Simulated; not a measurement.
In doubt: masses and optical values from hybrid runs of this build are listed as unsure, which bears on the screening that GW takes from such a start.

Two G0W0 runs on PbI2 (P6_3mc).

```
Pb I
1.0
     4.55700    0.00000    0.00000
    -2.27850    3.94648    0.00000
     0.00000    0.00000   13.95800
Pb I
2 4
Cartesian
  0.0000 2.6310 0.0000
  2.2785 1.3155 6.9790
  0.0000 2.6310 5.1226
  2.2785 1.3155 12.1016
  0.0000 0.0000 8.8354
  0.0000 0.0000 1.8564
```

The cell and positions come from the Crystallography Open Database and are kept as given unless a step says otherwise. This is not the form that PbI2 usually takes at ambient conditions. Spin-orbit coupling is left out unless a run names it. PAW set soft_2, made with PBE.

The first (start HSE06, 6×6×2 mesh, 1263 empty bands, screening to 170 eV; 1 × NVIDIA H100 80GB HBM3 (shared by 3 runs) with 3 threads of AMD EPYC 7R13 (Zen 3), shared host) gave, on its mesh: starting gap 2.91 eV, G0W0 gap 3.53 eV, RPA ε∞ (mean) 4.71, 7.6 min.

**Question.** The second changes start from HSE06 to PBE0. What does it give?

It gave: starting gap 3.55 eV, G0W0 gap 3.73 eV, RPA ε∞ (mean) 4.32, 5.6 min. The G0W0 gap moves by +0.19 eV, +0.64 eV from the start and −0.44 eV from the correction. Σc changes by −0.09 eV at the valence top and +0.09 eV at the conduction bottom, and Σx − Vxc between them by −0.62 eV.

Limits: not at the basis limit; no spin-orbit coupling.

[Paths, hosts, dates, memory and timing lines, banners, echoed tables and standing remarks are left out of the program output.]

[Logs are printed without paths, hosts, clocks, repeated set-up lines and the standing remarks that a program may print on its own settings, such as how far it seeks lower states.]

[Runs of the session that timed out or met a known fault of the program may be left out.]

[Cells called generated may have been cut or substituted from an entry of the Crystallography Open Database or the Materials Project.]

[Hosts, paths, dates, database ids (printed as entryN), source tags and the programs' standing remarks are cut or masked in the printed files.]
